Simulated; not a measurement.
# ZrCu (Pm-3m): a soft mode frozen in

Wanted: the energy along a soft mode of ZrCu (Pm-3m) and the structure at the end.

Program: an electronic-structure code. Level of theory: DFT PBEsol, scalar-relativistic, plane waves, PAW; PAW set soft_1. Results are calculated unless marked as measured.

**1. The structure**

The structure is cubic, space group Pm-3m (No. 221). Conventional cell: a = 3.225 Å, b = 3.225 Å, c = 3.225 Å, α = 90.00°, β = 90.00°, γ = 90.00°. Zr has 8 Cu at 2.79 Å nearest. Nearest to Cu lie 8 Zr at 2.79 Å. Farther neighbours are not listed.

**2. Phonons on a q mesh**

The cell comes from relaxations at this level that are not shown. Stability and thermal properties need the whole zone. Linear response on a 4×4×4 q mesh gives force constants as far as a supercell of that size would.

Input file input.yaml:

```yaml
crystal:
  lattice:
    - [3.2250666623, 0.0, 0.0]
    - [0.0, 3.2250666623, 0.0]
    - [0.0, 0.0, 3.2250666623]
  atoms:
    - { symbol: Zr, position: [0.5, 0.5, 0.5] }
    - { symbol: Cu, position: [0.0, 0.0, 0.0] }
kpoints:
  mp_grid: { grid: [16, 16, 16] }
hamiltonian:
  xc: pbesol
  pseudopotentials: { kind: paw, paw: { folder: soft_1 }, xc_functional: pbe }
scf:
  occupations: { method: methfessel_paxton, width: 0.2 }
output:
  eigenvalues: true
phonons:
  method: dfpt
  qmesh: [4, 4, 4]
  temperatures: { t_max: 1000, t_step: 50 }
  qpath:
    path:
      - [[0.0, 0.0, 0.0], [0.0, 0.5, 0.0], [0.5, 0.5, 0.0], [0.0, 0.0, 0.0], [0.5, 0.5, 0.5], [0.0, 0.5, 0.0]]
      - [[0.5, 0.5, 0.5], [0.5, 0.5, 0.0]]
    npoints: 10
```

Started as:

```console
$ dft run input.yaml --threads 4 --pin off --max-ram 10240MiB --backend cpu --events-out ev --progress --plain --runs-dir out
```

Numbers of over 12 decimals in the logs are rounded to 6 here.

Log:

```text
Engine: dft, aarch64-unknown-linux-gnu
Pseudopotentials: kind: paw
Pseudopotential: Zr, paw, valence charge 12, recommended cutoff 420 eV (normal), soft_1/Zr.paw
Pseudopotential: Cu, paw, valence charge 19, recommended cutoff 420 eV (normal), soft_1/Cu.paw
Functional definition: PBEsol
  exchange = pbesol_x
  correlation = pbesol_c
Crystal: 2 atoms, lattice volume = 33.544 Å³
Basis set: ecut = 420 eV, 691 PW (Γ), exchange–correlation on 48×48×48 points (8 copies of the dense FFT grid, shifted against one another)
Bands: 20, of which v1, the nominal top of the filled ones, is band 16 counted from 1 (15 counted from 0)
Symmetry: 48 space group operations
k-points: 165 of 4096
Non-local potential: Zr, projectors of the file, l = 0: 3, l = 1: 2, l = 2: 2, l = 3: 1
Non-local potential: Cu, projectors of the file, l = 0: 3, l = 1: 2, l = 2: 3, l = 3: 1
PAW form: soft (Blöchl's): semilocal exchange-correlation on the pseudo side does not see the compensation charge
PAW frozen core: Zr, regenerated for the run's functional, and the local potential with it (the file was generated under x = pbe(κ = 0.804, μ = 0.219515), c = pbe(β = 0.066725))
PAW frozen core: Cu, regenerated for the run's functional, and the local potential with it (the file was generated under x = pbe(κ = 0.804, μ = 0.219515), c = pbe(β = 0.066725))
PAW one-centre angular grid: Zr, 590 points (default); XC on 64 Gauss nodes
PAW one-centre angular grid: Cu, 590 points (default); XC on 64 Gauss nodes
Initial density: superposition of atomic densities (chi_scale 0.1, normalization cell, long waves kept (reshape's long-wave potential 0.00 eV rms))
Initial wavefunctions: pseudopotential atomic-orbital guess
Functional: x = pbesol(κ = 0.804, μ = 0.123457), c = pbesol(β = 0.046)
SCF iter   1: F=—  HF=-10729.455052 eV  |F-HF|=—  |Δ(HF+E_count)|=         —  Δρ=9.41e-1  dr2=2.43e2  ethr=3.10e-3  ⟨swp⟩=4.2  Hψ=12242  notcnv=0
preconditioner: auto → none  [metal: Δε(μ)=0.003 eV  Ē_g=4.507 eV  σ=0.200 eV  W_gap=0.01  n_scr=6 (ndim 8)  ℏωp=24.8 eV  f_vac=0.000  D(μ)=7.49/eV (n_scr^D=146)  sad-step TF]
SCF iter   2: F=—  HF=-10721.249547 eV  |F-HF|=—  |Δ(HF+E_count)|=    8.21e0  S|Δr|=    0.00e0  Δρ=4.62e-1  dr2=6.39e1  ethr=3.10e-3  ⟨swp⟩=2.0  Hψ=7920  notcnv=0
SCF iter   3: F=—  HF=-10718.285585 eV  |F-HF|=—  |Δ(HF+E_count)|=    2.96e0  S|Δr|=    0.00e0  Δρ=1.54e-1  dr2=6.86e0  ethr=3.10e-3  ⟨swp⟩=2.1  Hψ=6333  notcnv=0
SCF iter   4: F=—  HF=-10717.855690 eV  |F-HF|=—  |Δ(HF+E_count)|=   4.30e-1  S|Δr|=    0.00e0  Δρ=7.00e-2  dr2=1.60e0  ethr=3.10e-3  ⟨swp⟩=1.9  Hψ=5035  notcnv=0
SCF iter   5: F=—  HF=-10717.665877 eV  |F-HF|=—  |Δ(HF+E_count)|=   1.90e-1  S|Δr|=    0.00e0  Δρ=1.54e-2  dr2=4.29e-2  ethr=3.10e-3  ⟨swp⟩=2.2  Hψ=4909  notcnv=0
SCF iter   6: F=—  HF=-10717.670944 eV  |F-HF|=—  |Δ(HF+E_count)|=   5.07e-3  S|Δr|=    0.00e0  Δρ=1.15e-2  dr2=4.41e-2  ethr=1.38e-4  ⟨swp⟩=1.6  Hψ=5256  notcnv=0
SCF iter   7: F=—  HF=-10717.664928 eV  |F-HF|=—  |Δ(HF+E_count)|=   6.02e-3  S|Δr|=    0.00e0  Δρ=1.97e-3  dr2=1.08e-3  ethr=1.38e-4  ⟨swp⟩=1.4  Hψ=3397  notcnv=0
SCF iter   8: F=—  HF=-10717.664839 eV  |F-HF|=—  |Δ(HF+E_count)|=   8.89e-5  S|Δr|=    0.00e0  Δρ=3.81e-4  dr2=3.65e-5  ethr=3.49e-6  ⟨swp⟩=2.2  Hψ=4267  notcnv=0
SCF iter   9: F=—  HF=-10717.664836 eV  |F-HF|=—  |Δ(HF+E_count)|=   3.36e-6  S|Δr|=    0.00e0  Δρ=9.35e-5  dr2=2.72e-6  ethr=1.18e-7  ⟨swp⟩=1.5  Hψ=3525  notcnv=0
SCF iter  10: F=—  HF=-10717.664836 eV  |F-HF|=—  |Δ(HF+E_count)|=   8.83e-8  S|Δr|=    0.00e0  Δρ=4.76e-5  dr2=6.57e-7  ethr=8.78e-9  ⟨swp⟩=1.5  Hψ=3464  notcnv=0
SCF iter  11: F=—  HF=-10717.664836 eV  |F-HF|=—  |Δ(HF+E_count)|=   8.21e-8  S|Δr|=    0.00e0  Δρ=1.75e-6  dr2=7.48e-10  ethr=2.12e-9  ⟨swp⟩=2.1  Hψ=4222  notcnv=0
SCF iter  12: F=-10717.664836 eV  HF=-10717.664836 eV  |F-HF|=1.82e-12  |Δ(HF+E_count)|=  6.18e-11  S|Δr|=    0.00e0  Δρ=2.02e-7  dr2=3.94e-12  ethr=1.00e-12  ⟨swp⟩=4.2  Hψ=16510  notcnv=0
SCF 1 converged in 12 iterations: F = -10717.664836 eV  dr2 = 3.94e-12
  greatest PAW one-centre occupation: 1.000 electrons in one spin orbital (limit 2), on the Cu atom at site 1 (counted from 0), in its partial waves of l = 0
phonons: the bands overlap, so this run is a metal and interpolates without the dipole-dipole term. If the crystal is really an insulator or semiconductor, its LO-TO splitting is missing
NSCF: frozen V_eff on 165 k-points
NSCF: frozen V_eff on 405 k-points
DFPT response loops at q = (0, 0, 0) (fractional): preconditioner auto → Kerker (q_TF=auto, 2.693 Å⁻¹) (partly filled bands, converged f_vac=0.000); β = 1.00, the filter's whole step (`scf.mixing.beta` (0.50) is not read by the response loops under this deck's `scf.mixing.preconditioner`; to damp them name `kerker` or `kerker_dos`, under which they read `scf.mixing.beta`, and type it under 1.00, their step now; both keys bind the ground state too); Broyden in place of MSR1
NSCF: frozen V_eff on 2592 k-points
DFPT response loops at q = (0, 0, 0.25) (fractional): mixed as the last ones told, above
NSCF: frozen V_eff on 1458 k-points
DFPT response loops at q = (0, 0, -0.5) (fractional): mixed as the last ones told, above
NSCF: frozen V_eff on 4608 k-points
DFPT response loops at q = (0, 0.25, 0.25) (fractional): mixed as the last ones told, above
NSCF: frozen V_eff on 2592 k-points
DFPT response loops at q = (0, 0.25, -0.5) (fractional): mixed as the last ones told, above
NSCF: frozen V_eff on 1458 k-points
DFPT response loops at q = (0, -0.5, -0.5) (fractional): mixed as the last ones told, above
NSCF: frozen V_eff on 4352 k-points
DFPT response loops at q = (0.25, 0.25, 0.25) (fractional): mixed as the last ones told, above
NSCF: frozen V_eff on 4608 k-points
DFPT response loops at q = (0.25, 0.25, -0.5) (fractional): mixed as the last ones told, above
NSCF: frozen V_eff on 2592 k-points
DFPT response loops at q = (0.25, -0.5, -0.5) (fractional): mixed as the last ones told, above
NSCF: frozen V_eff on 810 k-points
DFPT response loops at q = (-0.5, -0.5, -0.5) (fractional): mixed as the last ones told, above
SCF converged after 12 iterations
Stability not checked: this state was not tested for a lower state beside it, because cold or Methfessel-Paxton smearing, or corrected tetrahedra, fill the levels in a way that the test cannot read (fill_not_monotonic; see scf.lower_state_search)
Free energy (F): -10717.664836 eV
Harris-Foulkes:  -10717.664836 eV  (|F-HF|=1.82e-12)
Internal energy: -10717.657739 eV  (E = F + TS)
E sigma→0 (E₀):  -10717.663062 eV
Entropy (-TS):   -0.007097 eV (-3.549 meV/atom)
Fermi energy:    15.437585 eV
--- Per-component energies (eV) ---
  E_band       = -469.980379
  E_kinetic    = 580.709891
  E_local      = -5765.898286  (includes V_loc(G=0)·N_el)
  E_nonlocal   = 964.303185
  E_hartree    = 2428.606819
  E_xc         = -223.151149
  E_vxc        = -272.475721  (∫ρ·V_xc dr)
  E_paw        = -4687.486826  (= ΣΔE_a)
  E_vpaw       = -833.834071  (= ΣTr[D̂ρ^β])
  E_aug_tail   = 0.000920  (compensation charges beyond the density's cutoff)
  E_ewald      = -4015.114217
  E_core_change = 0.371924  (= ΣΔE_core)
  E_smearing   = -0.007097  (= −TS)
  E_closure    = 0.000000  (closes the sum)
  Σ components = -10717.664836   (vs F -10717.664836, Δ=0.00e0)
--- Band table (eV; the first three rows and the last of 165) ---
  k-point 0: bands = [... 12 lower, 12.3496, 12.3496, 15.3528, 15.3528, 19.5600, 19.5600, 19.5600, 22.4322]
  k-point 1: bands = [... 12 lower, 12.3470, 12.3549, 15.3359, 15.3715, 19.3100, 19.3100, 19.5549, 22.1729]
  k-point 2: bands = [... 12 lower, 12.3402, 12.3700, 15.2859, 15.4087, 18.7633, 18.7633, 19.5403, 21.5635]
  k-point 164: bands = [... 12 lower, 12.8185, 12.9126, 12.9126, 12.9126, 18.0806, 21.0036, 21.0036, 22.7431]
--- Phonons (Γ-DFPT): 2 representative perturbations + reference (Σ response iterations 7) ---
  ASR residual: 9.765e-5 → 0.000e0 eV/Å²; symmetrization residual: 3.199e-6 eV/Å²
  ASR residual per site (eV/Å²): 8.71e-5 9.76e-5
  Γ frequencies (cm⁻¹): 0.00 0.00 0.00 159.19 159.19 159.19
--- Phonons (arbitrary-q DFPT): 10 irreducible q on the 4×4×4 mesh ---
  q = [0.0000, 0.0000, 0.0000] (star 1, of the zone-centre solve; hermiticity 1.83e-6, symmetrization 7.44e-13): -0.00 -0.00 0.00 159.19 159.19 159.19
  q = [0.0000, 0.0000, 0.2500] (star 6, 4 solved perturbations in 4032 linear systems a pass and spin channel, the states on 1296 of 4096 k-point pairs; hermiticity 1.47e-6, symmetrization 2.12e-13): 60.52 60.52 92.40 151.67 151.67 157.31
  q = [0.0000, 0.0000, -0.5000] (star 3, 4 solved perturbations in 2268 linear systems a pass and spin channel, the states on 729 of 4096 k-point pairs; hermiticity 4.55e-14, symmetrization 7.72e-13): 93.15 118.67 118.67 123.73 123.73 196.88
  q = [0.0000, 0.2500, 0.2500] (star 12, 4 solved perturbations in 7056 linear systems a pass and spin channel, the states on 2304 of 4096 k-point pairs; hermiticity 1.28e-6, symmetrization 8.62e-14): -23.00 74.77 106.67 140.54 154.96 176.79
  q = [0.0000, 0.2500, -0.5000] (star 12, 6 solved perturbations on 1296 of 4096 k-point pairs; hermiticity 1.02e-7, symmetrization 8.90e-14): -51.76 84.45 105.65 122.05 176.26 203.02
  q = [0.0000, -0.5000, -0.5000] (star 3, 4 solved perturbations in 2268 linear systems a pass and spin channel, the states on 729 of 4096 k-point pairs; hermiticity 3.39e-7, symmetrization 3.43e-14): -60.19 -60.19 99.08 113.86 197.71 197.71
  q = [0.2500, 0.2500, 0.2500] (star 8, 2 solved perturbations on 2176 of 4096 k-point pairs; hermiticity 4.90e-7, symmetrization 3.44e-13): 65.94 69.69 69.69 169.55 169.55 169.71
  q = [0.2500, 0.2500, -0.5000] (star 12, 4 solved perturbations in 7056 linear systems a pass and spin channel, the states on 2304 of 4096 k-point pairs; hermiticity 2.06e-7, symmetrization 8.98e-14): -50.82 88.29 116.71 154.37 173.35 201.09
  q = [0.2500, -0.5000, -0.5000] (star 6, 4 solved perturbations in 4032 linear systems a pass and spin channel, the states on 1296 of 4096 k-point pairs; hermiticity 2.12e-7, symmetrization 2.44e-13): 57.29 57.29 117.67 142.33 201.65 201.65
  q = [-0.5000, -0.5000, -0.5000] (star 1, 2 solved perturbations on 405 of 4096 k-point pairs; hermiticity 5.03e-14, symmetrization 1.15e-12): 102.44 102.44 102.44 202.92 202.92 202.92
  sum rule: each row above includes the acoustic sum rule's correction from the zone centre's row sums; it moved no ω² by more than (0.65 cm⁻¹)²
  mesh force constants: q→R imaginary residual 2.21e-18; ASR residual 9.765e-5 → 0.000e0 eV/Å²; symmetrization residual 3.109e-15 eV/Å²
  interpolated dispersion: 62 rows × 6 modes
  density of states and harmonic sums: on the 20×20×20 q-mesh, interpolated from the force constants of a 4×4×4 supercell (no non-analytic term)
  largest difference from the sums on the solved wave vectors: F 6.00e-2 eV, S 7.10e-5 and C_V 1.39e-5 eV/K
  zero-point energy: 0.043169 eV/cell   skipped modes (ω ≤ 0): 159, of them read as no rigid motion or as one in doubt: 156 (5.753e-1 modes/cell left out, lowest -61.82 cm⁻¹)   left out of the sums: 9.59e-2 of the cell's modes: C_V's classical limit lies that fraction below 3 k_B per atom; for a crystal, a wire or a layer, F and S can be off by more, and a phonons.interpolated_qmesh denser along its periods is the remedy for the sampling
```

Elapsed: 11 min, on 4 threads of Arm Neoverse V1, shared host; peak memory 3.8 GiB; 43 min of CPU time.

The column dr2 measures how far the density is from self-consistency, as an energy; F and HF (Harris–Foulkes) agree once it is small.

Numbers from this step:

```
volume per atom                                         : 16.77 Å³
gap on the k-mesh                                       : 0 eV
sum-rule residual before enforcement                    : 9.76e-5 eV/Å²
lowest frequency on the path                            : -61.82 cm⁻¹
point group                                             : m-3m
highest frequency on the path or at a solved wavevector : 203.0 cm⁻¹
highest optical mode at the zone centre (no LO-TO term) : 159.2 cm⁻¹
lowest optical zone-centre mode                         : 159.2 cm⁻¹
lowest mode on the q mesh (acoustic modes at Γ apart)   : -60.19 cm⁻¹
```

Frequencies (cm⁻¹) solved at each irreducible wavevector; negative means imaginary. Frequencies by wavevector, by row:

```tsv
q in reciprocal lattice units	star	mode 1	mode 2	mode 3	mode 4	mode 5	mode 6
0 0 0	1	0	0	0	159.2	159.2	159.2
0 0 0.25	6	60.5	60.5	92.4	151.7	151.7	157.3
0 0 -0.5	3	93.2	118.7	118.7	123.7	123.7	196.9
0 0.25 0.25	12	-23	74.8	106.7	140.5	155	176.8
0 0.25 -0.5	12	-51.8	84.5	105.7	122	176.3	203
0 -0.5 -0.5	3	-60.2	-60.2	99.1	113.9	197.7	197.7
0.25 0.25 0.25	8	65.9	69.7	69.7	169.6	169.6	169.7
0.25 0.25 -0.5	12	-50.8	88.3	116.7	154.4	173.3	201.1
0.25 -0.5 -0.5	6	57.3	57.3	117.7	142.3	201.7	201.7
-0.5 -0.5 -0.5	1	102.4	102.4	102.4	202.9	202.9	202.9
```

Interpolated from a 4×4×4 q mesh. Phonon branches along the path, in cm⁻¹:

```tsv
point	branch 1	branch 2	branch 3	branch 4	branch 5	branch 6
Γ	0	0	0	159	159	159
halfway	60	60	92	152	152	157
X	93	119	119	124	124	197
halfway	-52	84	106	122	176	203
M	-60	-60	99	114	198	198
halfway	-23	75	107	140	155	177
Γ	0	0	0	159	159	159
halfway	66	70	70	170	170	170
R	102	102	102	203	203	203
halfway	-51	88	117	154	173	201
X	93	119	119	124	124	197
jump to R	102	102	102	203	203	203
halfway	57	57	118	142	202	202
M	-60	-60	99	114	198	198
```

The phonon branches as a text plot (rows in cm⁻¹):

```
    197 |      ***********                  *********************
    186 |           **    ***            ****    **
    175 |     *            ***           **       ***      *
    164 |*   *     *          ***********          * **     *
    153 |*****    *          * *** *   *            *  *
    142 |     *              ***    *                *       *
    131 |      * *         ** *                       * *
    120 |       ******* ***   *      **             ******  ****
    109 |      *  **   *     *                   ***  **   *  ***
     98 |    ****  ********    *       *   *******   *   **     *
     87 |   * *            **       *    **      ****      *
     76 |    *   *           *              *               *
     65 |   *       *         * *       *  *      *     *
     54 |  *              *            * **                  *
     43 | *                    *   *
     32 |  *         *          **   **
     21 |**       *              *  *              *   *
     10 |*                         *
     -1 |                         *
    -12 |                       **
    -23 |                *   ***                              *
    -34 |          *  *    **
    -45 |                **                                    *
    -56 |           *****                           ***         *
         Γ      X      M          Γ            R        X|R     M
```

Symmetry leaves 10 wavevectors to solve. The lowest mode among them, the acoustic zeros apart, lies at q = (0, -0.5, -0.5) and is imaginary, 60.2i cm⁻¹, so the energy falls along it.

**3. The mode frozen in, largest atomic shift 0 Å**

The mode followed lies at q = (0, -0.5, -0.5) with frequency 60.2i cm⁻¹ and is 2-fold degenerate, the softest among the wavevectors solved. At small amplitude the distorted cell has space group no. 10 by a symmetry search on the positions. The undistorted cell that holds it gives the zero of energy on the same k mesh.

System of this step: ZrCu. It takes space group Pm-3m (No. 221, cubic). Conventional cell: a = 3.225 Å, b = 3.225 Å, c = 3.225 Å, α = 90.00°, β = 90.00°, γ = 90.00°. Nearest to Zr lie 8 Cu at 2.79 Å. Cu has 8 Zr at 2.79 Å nearest. Farther neighbours are not listed.

input.yaml, the sections that differ from step 2:

```yaml
crystal:
  lattice:
    - [-3.2250666623, 0.0, 0.0]
    - [0.0, -3.2250666623, -3.2250666623]
    - [0.0, -3.2250666623, 3.2250666623]
  atoms:
    - { symbol: Zr, position: [0.5, 0.0, 0.5] }
    - { symbol: Zr, position: [0.5, 0.5, 0.0] }
    - { symbol: Cu, position: [0.0, 0.5, 0.5] }
    - { symbol: Cu, position: [0.0, 0.0, 0.0] }
kpoints:
  mp_grid: { grid: [14, 10, 10] }
output:
  forces: true
  stress: true
  eigenvalues: true
# hamiltonian, scf: as in step 2
# phonons: removed
```

Log:

```text
[...]
Crystal: 4 atoms, lattice volume = 67.088 Å³
Basis set: ecut = 420 eV, 1347 PW (Γ), exchange–correlation on 48×64×64 points (8 copies of the dense FFT grid, shifted against one another)
Bands: 38, of which v1, the nominal top of the filled ones, is band 31 counted from 1 (30 counted from 0)
Symmetry: 32 space group operations
[...]
k-points: 168 of 1400
[...]
k-point 0: bands = [... 27 lower, 13.3298, 15.3530, 15.3531, 15.9550, 16.0895, 16.0895, 18.3246, 18.3246, ... 3 higher]
  k-point 1: bands = [... 27 lower, 13.2823, 15.3437, 15.3669, 15.4557, 16.0758, 16.4217, 18.2419, 18.3456, ... 3 higher]
  k-point 2: bands = [... 27 lower, 13.1062, 14.9337, 15.3208, 15.4093, 16.0302, 16.5568, 18.0346, 18.4086, ... 3 higher]
  k-point 167: bands = [... 27 lower, 13.3301, 15.9538, 15.9538, 16.0872, 16.0872, 16.0900, 16.0900, 18.3238, ... 3 higher]
[key lines of the parts left out:]
SCF converged after 11 iterations
Free energy (F): -21435.331923 eV
Fermi energy:    15.437514 eV
P = ⅓ Tr σ = -0.0209 GPa (-0.209 kbar)
```

Wall time 6.8 s (4 threads); peak memory 0.61 GiB; 26 s of CPU time.

This step gave:

| Quantity | Value |
| --- | --- |
| pressure | -0.02090 GPa |
| energy from the undistorted cell | 0 meV/atom |

The run ends at a pressure of -0.02 GPa.

**4. The mode frozen in, largest atomic shift 0.22 Å**

The atoms are moved along the unstable eigenvector, the largest shift by 0.22 Å, with the cell fixed.

input.yaml, the sections that differ from step 3:

```yaml
crystal:
  lattice:
    - [-3.2250666623, 0.0, 0.0]
    - [0.0, -3.2250666623, -3.2250666623]
    - [0.0, -3.2250666623, 3.2250666623]
  atoms:
    - { symbol: Zr, position: [0.5, -0.0064888359, 0.4838399584] }
    - { symbol: Zr, position: [0.5, 0.5064888359, 0.0161600416] }
    - { symbol: Cu, position: [0.0, 0.4820264448, 0.5447620193] }
    - { symbol: Cu, position: [0.0, 0.0179735552, -0.0447620193] }
# kpoints, hamiltonian, scf, output: as in step 3
```

Log:

```text
[...]
Crystal: 4 atoms, lattice volume = 67.088 Å³
Basis set: ecut = 420 eV, 1347 PW (Γ), exchange–correlation on 48×64×64 points (8 copies of the dense FFT grid, shifted against one another)
Bands: 38, of which v1, the nominal top of the filled ones, is band 31 counted from 1 (30 counted from 0)
Symmetry: 4 space group operations
[...]
k-points: 416 of 1400
[...]
k-point 0: bands = [... 27 lower, 13.2950, 15.1362, 15.3167, 15.8851, 16.1099, 16.1451, 18.2078, 18.2976, ... 3 higher]
  k-point 1: bands = [... 27 lower, 13.2505, 15.1333, 15.3025, 15.4623, 16.1190, 16.3792, 18.1592, 18.2838, ... 3 higher]
  k-point 2: bands = [... 27 lower, 13.0877, 14.8711, 15.2192, 15.3068, 16.0520, 16.4762, 17.9755, 18.3186, ... 3 higher]
  k-point 415: bands = [... 27 lower, 13.2985, 15.5215, 15.7861, 15.9670, 16.0675, 16.2416, 16.4514, 18.1861, ... 3 higher]
[key lines of the parts left out:]
SCF converged after 12 iterations
Free energy (F): -21435.348109 eV
Fermi energy:    15.420498 eV
P = ⅓ Tr σ = -0.1013 GPa (-1.013 kbar)
```

Elapsed: 18 s, on 4 threads; peak memory 0.96 GiB.

This step gave:

```
pressure                         : -0.1013 GPa
energy from the undistorted cell : -4.43 meV/atom
```

The energy, extrapolated to zero smearing, is -4.43 meV/atom against the undistorted cell.

The run ends at a pressure of -0.10 GPa, with forces up to 0.090 eV/Å.

**5. Energy along the mode, all amplitudes (two of the runs are shown above)**

An imaginary frequency means negative curvature, so the energy should fall and then rise again as anharmonic terms take over.

This step gave:

| Item | Value |
| --- | --- |
| depth at the lowest point sampled | 4.43 meV/atom |
| largest atomic shift at that point | 0.22 Å |

Energy from the parent against largest atomic shift:

```tsv
largest atomic shift (Å)	energy from the parent (meV/atom)
0.000	0
0.040	-0.416
0.080	-1.54
0.140	-3.74
0.220	-4.43
0.320	6.79
```

Displacement at unit largest shift by atom:

```tsv
atom	x (Å)	y (Å)	z (Å)	size
Zr1	0.00	0.33	-0.14	0.36
Zr2	0.00	-0.33	0.14	0.36
Cu3	0.00	-0.39	0.92	1.00
Cu4	0.00	0.39	-0.92	1.00
```

The lowest of the steps tried is at 0.22 Å, 4.43 meV/atom below the parent; the bottom of the well need not coincide with a step.

(Continued in part 2 of 2.)

[Logs are printed without paths, hosts, clocks, repeated set-up lines and the standing remarks that a program may print on its own settings, such as how far it seeks lower states.]

[Hosts, paths, dates, database ids (printed as entryN), source tags and the programs' standing remarks are cut or masked in the printed files.]
